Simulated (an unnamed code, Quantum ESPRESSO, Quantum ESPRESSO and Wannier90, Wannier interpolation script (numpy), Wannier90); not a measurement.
# Fe: anomalous Hall and Nernst conductivities from Wannier functions

Aim: the intrinsic anomalous Hall and Nernst conductivities of Fe, and how far they are converged.

Calculated with Quantum ESPRESSO and Wannier90; PBEsol, plane waves, spinors with spin–orbit coupling; Wannier interpolation.

**What experiment says.** Anomalous Hall conductivity: 1032 S/cm (counted along the magnetisation); bulk iron, as quoted in X. Wang, D. Vanderbilt, J. R. Yates and I. Souza, arXiv:0708.0858 (2007), Table II.

### 1. The structure

It takes space group Im-3m (No. 229, cubic). Conventional cell: a = 2.840 Å, b = 2.840 Å, c = 2.840 Å, α = 90.00°, β = 90.00°, γ = 90.00°. Fe has 8 Fe at 2.46 Å nearest.

As a file:

```cif
data_structure
_symmetry_space_group_name_H-M 'P 1'
_symmetry_Int_Tables_number 1
_cell_length_a 2.4598
_cell_length_b 2.4598
_cell_length_c 2.4598
_cell_angle_alpha 109.471
_cell_angle_beta 109.471
_cell_angle_gamma 109.471
_cell_volume 11.46
loop_
_atom_site_label
_atom_site_type_symbol
_atom_site_fract_x
_atom_site_fract_y
_atom_site_fract_z
_atom_site_occupancy
Fe1 Fe 0.00000 0.00000 0.00000 1
```

The cell is taken from the Crystallography Open Database. 

### 2. Self-consistent run

Anomalous and spin Hall currents need spin–orbit coupling here, so the states are spinors from the start. The run fixes the density and the energy scale for the windows of the Wannier step. With the coupling on, the direction of the moments lowers the symmetry and decides which components may be finite.

Starting order: parallel moments, majority spin along (0.00, 0.00, 1.00).

Input file scf.in:

```
&control
  calculation = 'scf', prefix = 'w', outdir = './tmp', pseudo_dir = './pseudo'
/
&system
  ibrav = 0, nat = 1, ntyp = 1
  ecutwfc = 77
  occupations = 'smearing', smearing = 'fd', degauss = 0.003675
  nbnd = 29
  noncolin = .true., lspinorb = .true.
  starting_magnetization(1) = 0.262, angle1(1) = 0.0000, angle2(1) = 0.0000
/
&electrons
  conv_thr = 1e-09, mixing_beta = 0.4, mixing_mode = 'plain', electron_maxstep = 100
/
CELL_PARAMETERS angstrom
 -1.42016333 1.42016333 1.42016333
 1.42016333 -1.42016333 1.42016333
 1.42016333 1.42016333 -1.42016333
ATOMIC_SPECIES
 Fe 1.0 Fe.upf
ATOMIC_POSITIONS crystal
 Fe 0.00000000 0.00000000 0.00000000
K_POINTS automatic
 10 10 10 0 0 0
```

On the command line:

```sh
$ OMP_NUM_THREADS=1 mpirun -n 4 pw.x -nk 4 -in scf.in > scf.out
```

Output:

```text
[excerpt: banner, timings and solver notes left out]
Program PWSCF v.7.5 starts
     bravais-lattice index     =            0
     lattice parameter (alat)  =       4.6483  a.u.
     unit-cell volume          =      77.3164 (a.u.)^3
     number of atoms/cell      =            1
     number of atomic types    =            1
     number of electrons       =        16.00
     number of Kohn-Sham states=           29
     kinetic-energy cutoff     =      77.0000  Ry
     charge density cutoff     =     308.0000  Ry
     scf convergence threshold =      1.0E-09
     mixing beta               =       0.4000
     number of iterations used =            8  plain     mixing
     Exchange-correlation= PBESOL
                           (   1   4  10   8   0   0   0)
     Noncollinear calculation with spin-orbit
     celldm(1)=   4.648339  celldm(2)=   0.000000  celldm(3)=   0.000000
     celldm(4)=   0.000000  celldm(5)=   0.000000  celldm(6)=   0.000000
     crystal axes: (cart. coord. in units of alat)
               a(1) = (  -0.577350   0.577350   0.577350 )
               a(2) = (   0.577350  -0.577350   0.577350 )
               a(3) = (   0.577350   0.577350  -0.577350 )
     reciprocal axes: (cart. coord. in units 2 pi/alat)
               b(1) = ( -0.000000  0.866025  0.866025 )
               b(2) = (  0.866025 -0.000000  0.866025 )
               b(3) = (  0.866025  0.866025  0.000000 )
     PseudoPot. # 1 for Fe read from file:
     ./pseudo/Fe.upf
     Pseudo is Norm-conserving + core correction, Zval = 16.0
     Generated using ONCVPSP code by D. R. Hamann
     atomic species   valence    mass     pseudopotential
     Fe               16.00     1.00000     Fe( 1.00)
     16 Sym. Ops., with inversion, found
   Cartesian axes
     site n.     atom                  positions (alat units)
         1        Fe     tau(   1) = (   0.0000000   0.0000000   0.0000000  )
     number of k points=   102  Fermi-Dirac smearing, width (Ry)=  0.0037
     Number of k-points >= 100: set verbosity='high' to print them.
     Dense  grid:     7011 G-vectors     FFT dimensions: (  25,  25,  25)
     Estimated max dynamical RAM per process >      40.72 MB
     Estimated total dynamical RAM >     142.35 MB
     Generating pointlists ...
     new r_m :   0.4125 (alat units)  1.9174 (a.u.) for type    1
     Initial potential from superposition of free atoms
     starting charge      15.9996, renormalised to      16.0000
 ==============================================================================
[... cut ...]
     iteration # 11     ecut=    77.00 Ry     beta= 0.40
     total energy              =    -250.39860008 Ry
     estimated scf accuracy    <       0.00000002 Ry
     total magnetization       =     0.00    -0.00     2.15 Bohr mag/cell
     absolute magnetization    =     2.28 Bohr mag/cell
     iteration # 12     ecut=    77.00 Ry     beta= 0.40
     total energy              =    -250.39860013 Ry
     estimated scf accuracy    <       0.00000013 Ry
     total magnetization       =    -0.00    -0.00     2.15 Bohr mag/cell
     absolute magnetization    =     2.28 Bohr mag/cell
     iteration # 13     ecut=    77.00 Ry     beta= 0.40
 ==============================================================================
     atom number    1 relative position :    0.0000   0.0000   0.0000
     charge :    14.390264  (integrated on a sphere of radius 0.412)
     magnetization :          0.000000    0.000000    2.206520
     magnetization/charge:    0.000000    0.000000    0.153334
     polar coord.: r, theta, phi [deg] :     2.206520    0.000000  360.000000
 ==============================================================================
     End of self-consistent calculation
     Number of k-points >= 100: set verbosity='high' to print the bands.
     the Fermi energy is    18.1986 ev
!    total energy              =    -250.39860019 Ry
     estimated scf accuracy    <          3.6E-10 Ry
     smearing contrib. (-TS)   =      -0.00056488 Ry
     internal energy E=F+TS    =    -250.39803531 Ry
     The total energy is F=E-TS. E is the sum of the following terms:
     one-electron contribution =    -102.87817134 Ry
     hartree contribution      =      61.25644399 Ry
     xc contribution           =     -35.20308660 Ry
     ewald contribution        =    -173.57322136 Ry
     total magnetization       =     0.00     0.00     2.15 Bohr mag/cell
     absolute magnetization    =     2.28 Bohr mag/cell
     convergence has been achieved in  13 iterations
     XML data file, charge density, pseudopotentials, collected wavefunctions
     Called by init_run:
     Called by electrons:
     Called by c_bands:
     Called by *egterg:
     Called by h_psi:
                                        0.00s GPU  (    1264 calls)
     General routines
     Parallel routines
=------------------------------------------------------------------------------=
   JOB DONE.
=------------------------------------------------------------------------------=
=------------------------------------------------------------------------------=
   JOB DONE.
=------------------------------------------------------------------------------=
```

Wall time 40 s (4 MPI ranks of Arm Neoverse N1, shared host).

This step gave:

```
Fermi energy           : 18.20 eV
magnetization          : 0, 0, 2.15 μB
absolute magnetization : 2.28 μB
```

Spin moment in the sphere by atom:

```csv
atom,x (μB),y (μB),z (μB),size
Fe1,0.00,0.00,2.21,2.21
```

The run ends ferromagnetic, in the typed pattern.

### 3. States along a path

A path that lies mostly off the mesh serves as the test of the interpolation.

Input file bands.in:

```
&control
  calculation = 'bands', prefix = 'w', outdir = './tmp', pseudo_dir = './pseudo', verbosity = 'low'
/
&system
  ibrav = 0, nat = 1, ntyp = 1
  ecutwfc = 77
  occupations = 'smearing', smearing = 'fd', degauss = 0.003675
  nbnd = 29
  noncolin = .true., lspinorb = .true.
  starting_magnetization(1) = 0.262, angle1(1) = 0.0000, angle2(1) = 0.0000
/
&electrons
  conv_thr = 1e-09, mixing_beta = 0.4, mixing_mode = 'plain', electron_maxstep = 100, diago_full_acc = .true.
/
CELL_PARAMETERS angstrom
 -1.42016333 1.42016333 1.42016333
 1.42016333 -1.42016333 1.42016333
 1.42016333 1.42016333 -1.42016333
ATOMIC_SPECIES
 Fe 1.0 Fe.upf
ATOMIC_POSITIONS crystal
 Fe 0.00000000 0.00000000 0.00000000
K_POINTS crystal_b
6
 0.00000000 0.00000000 0.00000000 10
 0.50000000 -0.50000000 0.50000000 10
 0.00000000 -0.00000000 0.50000000 10
 0.00000000 0.00000000 0.00000000 10
 0.25000000 0.25000000 0.25000000 10
 0.50000000 -0.50000000 0.50000000 10
```

On the command line:

```sh
$ OMP_NUM_THREADS=1 mpirun -n 4 pw.x -nk 4 -in bands.in > bands.out
```

Output:

```text
[excerpt: banner, timings and solver notes left out]
[banner, memory and clock lines left out]
     bravais-lattice index     =            0
     lattice parameter (alat)  =       4.6483  a.u.
     unit-cell volume          =      77.3164 (a.u.)^3
     number of atoms/cell      =            1
     number of atomic types    =            1
     number of electrons       =        16.00
     number of Kohn-Sham states=           29
     kinetic-energy cutoff     =      77.0000  Ry
     charge density cutoff     =     308.0000  Ry
     Exchange-correlation= PBESOL
[...]
20.5439  20.5814  27.5751  27.6638  27.8741  28.0277  28.0746  28.2525
    34.1779  34.1842  35.2348  35.2396  39.2173
          k = 0.0000 0.8660 0.0000 (   856 PWs)   bands (ev):
   -69.3691 -66.9467 -36.4783 -36.0399 -35.2974 -33.5823 -33.1429 -32.7970
    13.3467  13.3470  15.2040  15.2046  18.2708  18.3056  18.3407  20.5783
    20.6147  20.6497  27.7959  27.8580  28.0160  28.1564  28.2179  28.2648
    33.7068  33.7072  34.8649  34.8651  38.7452
     XML data file, pseudopotentials, collected wavefunctions
                                        0.00s GPU  (     549 calls)
                                        0.00s GPU  (     549 calls)
```

The job ended after 12 s (4 MPI ranks).

### 4. States on the Wannier mesh

This interface needs every point of a uniform mesh, without symmetry, and many empty states for the outer window.

Input file nscf.in:

```
&control
  calculation = 'nscf', prefix = 'w', outdir = './tmp', pseudo_dir = './pseudo', verbosity = 'low'
/
&system
  ibrav = 0, nat = 1, ntyp = 1
  ecutwfc = 77
  occupations = 'smearing', smearing = 'fd', degauss = 0.003675
  nbnd = 46
  noncolin = .true., lspinorb = .true.
  starting_magnetization(1) = 0.262, angle1(1) = 0.0000, angle2(1) = 0.0000
  nosym = .true., noinv = .true.
/
&electrons
  conv_thr = 1e-09, mixing_beta = 0.4, mixing_mode = 'plain', electron_maxstep = 100, diago_full_acc = .true.
/
CELL_PARAMETERS angstrom
 -1.42016333 1.42016333 1.42016333
 1.42016333 -1.42016333 1.42016333
 1.42016333 1.42016333 -1.42016333
ATOMIC_SPECIES
 Fe 1.0 Fe.upf
ATOMIC_POSITIONS crystal
 Fe 0.00000000 0.00000000 0.00000000
K_POINTS crystal
343
 0.0000000000 0.0000000000 0.0000000000 0.00291545
 0.0000000000 0.0000000000 0.1428571429 0.00291545
 0.0000000000 0.0000000000 0.2857142857 0.00291545
 ... (the rest of the uniform mesh)
```

On the command line:

```sh
$ OMP_NUM_THREADS=1 mpirun -n 4 pw.x -nk 4 -in nscf.in > nscf.out
```

Output:

```text
[excerpt: banner, timings and solver notes left out]
[banner, memory and clock lines left out]
     bravais-lattice index     =            0
     lattice parameter (alat)  =       4.6483  a.u.
     unit-cell volume          =      77.3164 (a.u.)^3
     number of atoms/cell      =            1
     number of atomic types    =            1
     number of electrons       =        16.00
     number of Kohn-Sham states=           46
     kinetic-energy cutoff     =      77.0000  Ry
     charge density cutoff     =     308.0000  Ry
[...]
new r_m :   0.4125 (alat units)  1.9174 (a.u.) for type    1
     The potential is recalculated from file :
     ./tmp/w.save/charge-density
     Starting wfcs are   20 randomized atomic wfcs +   26 random wfcs
     Band Structure Calculation
     End of band structure calculation
     Number of k-points >= 100: set verbosity='high' to print the bands.
     the Fermi energy is    18.2576 ev
     (compare with:    18.1986 eV, computed in scf)
     XML data file, pseudopotentials, collected wavefunctions
                                        0.00s GPU  (    2561 calls)
                                        0.00s GPU  (    2561 calls)
```

Wall time 2 min (4 MPI ranks); 7.8 min of CPU time.

### 5. Overlaps, projections and spin matrices

Overlaps between neighbouring points give spreads and the position operator; the spin matrices serve the spin current.

Input file pw2wan.in:

```
&inputpp
  outdir = './tmp', prefix = 'w', seedname = 'w'
  write_mmn = .true., write_amn = .true., write_spn = .true., spn_formatted = .true., write_uHu = .true.
/
```

On the command line:

```sh
$ OMP_NUM_THREADS=1 mpirun -n 4 pw2wannier90.x -in pw2wan.in > pw2wannier90.out
```

Output:

```text
[excerpt: banner, timings and solver notes left out]
[banner, memory and clock lines left out]
     Reading nscf_save data
     ./tmp/w.save/
     IMPORTANT: XC functional enforced from input :
     Exchange-correlation= PBESOL
                           (   1   4  10   8   0   0   0)
     Any further DFT definition will be discarded
     Please, verify this is what you really want
     Reading collected, re-writing distributed wavefunctions
      Spin CASE ( non-collinear )
  Wannier mode is: standalone
  -----------------
  *** Reading nnkp
  -----------------
[...]
0.000000    0.000000    0.000000  0  1  1    1.000000
    0.000000    0.000000    0.000000  1  1  1    1.000000
[... cut ...]
  MMN calculated
  ------------------
  *** Compute  Spin
  ------------------
  Number of local k points =      343
     341     342     343
  SPIN calculated
  ----------------
  *** Compute Orb
  ----------------
  *** Compute  uHu
  Number of local k points =      343
     341     342     343
  uHu calculated
  *** SHC terms are not computed
  ----------------
  *** Write bands
  ----------------
  *** Plot info is not printed
  *** Parity info is not printed
  ------------
  *** Stop pp
  ------------
     Internal routines:
     Internal routines:
```

Run time: 2.2 min. Hardware: 4 MPI ranks.

### 6. Wannier90

The subspace is chosen for smoothness across the zone with the frozen states kept; with no localisation steps the functions are the projections of the trial orbitals on that subspace.

Input file w.win:

```
num_wann = 18
num_bands = 38
exclude_bands = 1-8
dis_win_max = 69.79
dis_froz_max = 21.2
dis_num_iter = 100
dis_conv_tol = 1e-7
dis_mix_ratio = 0.8
num_iter = 0
conv_tol = 1e-6
conv_window = 4
num_print_cycles = 50
guiding_centres = true
spinors = true
spn_formatted = true
write_u_matrices = true
begin projections
f=0.000000,0.000000,0.000000:s;p;d
end projections
begin unit_cell_cart
ang
 -1.42016333 1.42016333 1.42016333
 1.42016333 -1.42016333 1.42016333
 1.42016333 1.42016333 -1.42016333
end unit_cell_cart
begin atoms_frac
Fe 0.00000000 0.00000000 0.00000000
end atoms_frac
mp_grid = 7 7 7
begin kpoints
 0.0000000000 0.0000000000 0.0000000000
 0.0000000000 0.0000000000 0.1428571429
 0.0000000000 0.0000000000 0.2857142857
 ... (the rest of the uniform mesh)
end kpoints
```

On the command line:

```sh
$ OMP_NUM_THREADS=1 mpirun -n 4 wannier90.x w > wannier90.out
```

Output:

```text
[excerpt: banners, tables of k-points and intermediate centres left out]
                                    SYSTEM
                                    ------
                              Lattice Vectors (Ang)
                    a_1    -1.420163   1.420163   1.420163
                    a_2     1.420163  -1.420163   1.420163
                    a_3     1.420163   1.420163  -1.420163
                   Unit Cell Volume:      11.45710  (Ang^3)
                        Reciprocal-Space Vectors (Ang^-1)
                    b_1     0.000000   2.212135   2.212135
                    b_2     2.212135   0.000000   2.212135
                    b_3     2.212135   2.212135   0.000000
 *----------------------------------------------------------------------------*
 |   Site       Fractional Coordinate          Cartesian Coordinate (Ang)     |
 +----------------------------------------------------------------------------+
 | fe   1   0.00000   0.00000   0.00000   |    0.00000   0.00000   0.00000    |
 *----------------------------------------------------------------------------*
                                ------------
                                K-POINT GRID
                                ------------
             Grid size =  7 x  7 x  7      Total points =  343
 *---------------------------------- MAIN ------------------------------------*
 |  Number of Wannier Functions               :                18             |
 |  Number of Objective Wannier Functions     :                18             |
 |  Number of input Bloch states              :                38             |
 |  Output verbosity (1=low, 5=high)          :                 1             |
[... cut ...]
 |  Iter     Omega_I(i-1)      Omega_I(i)      Delta (frac.)    Time   |<-- DIS
 +---------------------------------------------------------------------+<-- DIS
[... further iterations ...]
             <<<      Delta < 1.000E-07  over  3 iterations     >>>
             <<< Disentanglement convergence criteria satisfied >>>
        Final Omega_I     9.90863939 (Ang^2)
 +----------------------------------------------------------------------------+
 Writing checkpoint file w.chk... done
 *------------------------------- WANNIERISE ---------------------------------*
[... further iterations ...]
 | Iter  Delta Spread     RMS Gradient      Spread (Ang^2)  |<-- CONV
 +--------------------------------------------------------------------+<-- CONV
 Initial State
      0     0.181E+02     0.0000000000       18.0796021279  <-- CONV
 Final State
  WF centre and spread    1  (  0.000000,  0.000000,  0.000000 )     1.60539930
  WF centre and spread    2  (  0.000000, -0.000000, -0.000000 )     1.63440045
  WF centre and spread    3  (  0.000000, -0.000000,  0.000000 )     1.56061946
  WF centre and spread    4  ( -0.000000, -0.000000,  0.000000 )     1.58560746
  WF centre and spread    5  ( -0.000000, -0.000000,  0.000000 )     1.56062555
  WF centre and spread    6  (  0.000000, -0.000000, -0.000000 )     1.58561645
  WF centre and spread    7  (  0.000000,  0.000000,  0.000000 )     1.56062555
  WF centre and spread    8  ( -0.000000,  0.000000,  0.000000 )     1.58561645
  WF centre and spread    9  ( -0.000000,  0.000000,  0.000000 )     0.51804175
  WF centre and spread   10  (  0.000000,  0.000000,  0.000000 )     0.57351889
  WF centre and spread   11  (  0.000000, -0.000000,  0.000000 )     0.52323975
  WF centre and spread   12  ( -0.000000,  0.000000, -0.000000 )     0.54941106
  WF centre and spread   13  ( -0.000000, -0.000000, -0.000000 )     0.52323975
  WF centre and spread   14  (  0.000000, -0.000000,  0.000000 )     0.54941106
  WF centre and spread   15  ( -0.000000,  0.000000,  0.000000 )     0.51804908
  WF centre and spread   16  (  0.000000,  0.000000,  0.000000 )     0.57352179
  WF centre and spread   17  (  0.000000,  0.000000, -0.000000 )     0.52324494
  WF centre and spread   18  (  0.000000, -0.000000, -0.000000 )     0.54941338
  Sum of centres and spreads (  0.000000,  0.000000,  0.000000 )    18.07960213
         Spreads (Ang^2)       Omega I      =     9.908639387
        ================       Omega D      =     0.000009722
                               Omega OD     =     8.170953019
    Final Spread (Ang^2)       Omega Total  =    18.079602128
 Writing checkpoint file w.chk... done
 *---------------------------------------------------------------------------*
 |                               PLOTTING                                    |
 *---------------------------------------------------------------------------*
 All done: wannier90 exiting
```

Read from the output:

```yaml
gauge_invariant_spread: 9.909 Å²
diagonal_spread: 9.72e-6 Å²
off_diagonal_spread: 8.171 Å²
total_spread: 18.08 Å²
```

(Continued in part 2 of 3.)

[Logs and program files are shortened in this print: banners, set-up blocks, solver, clock and traceback lines can be left out without a mark of their own.]

[Logs are printed without paths, hosts, clocks, repeated set-up lines and the standing remarks that a program may print on its own settings, such as how far it seeks lower states.]

[Hosts, paths, dates, database ids (printed as entryN), source tags and the programs' standing remarks are cut or masked in the printed files.]

[Where a cell is said to come from a database of computed structures, the database is the Materials Project.]

[Lattice constants of own cells that a recipe calls measured were typed without a cited source.]
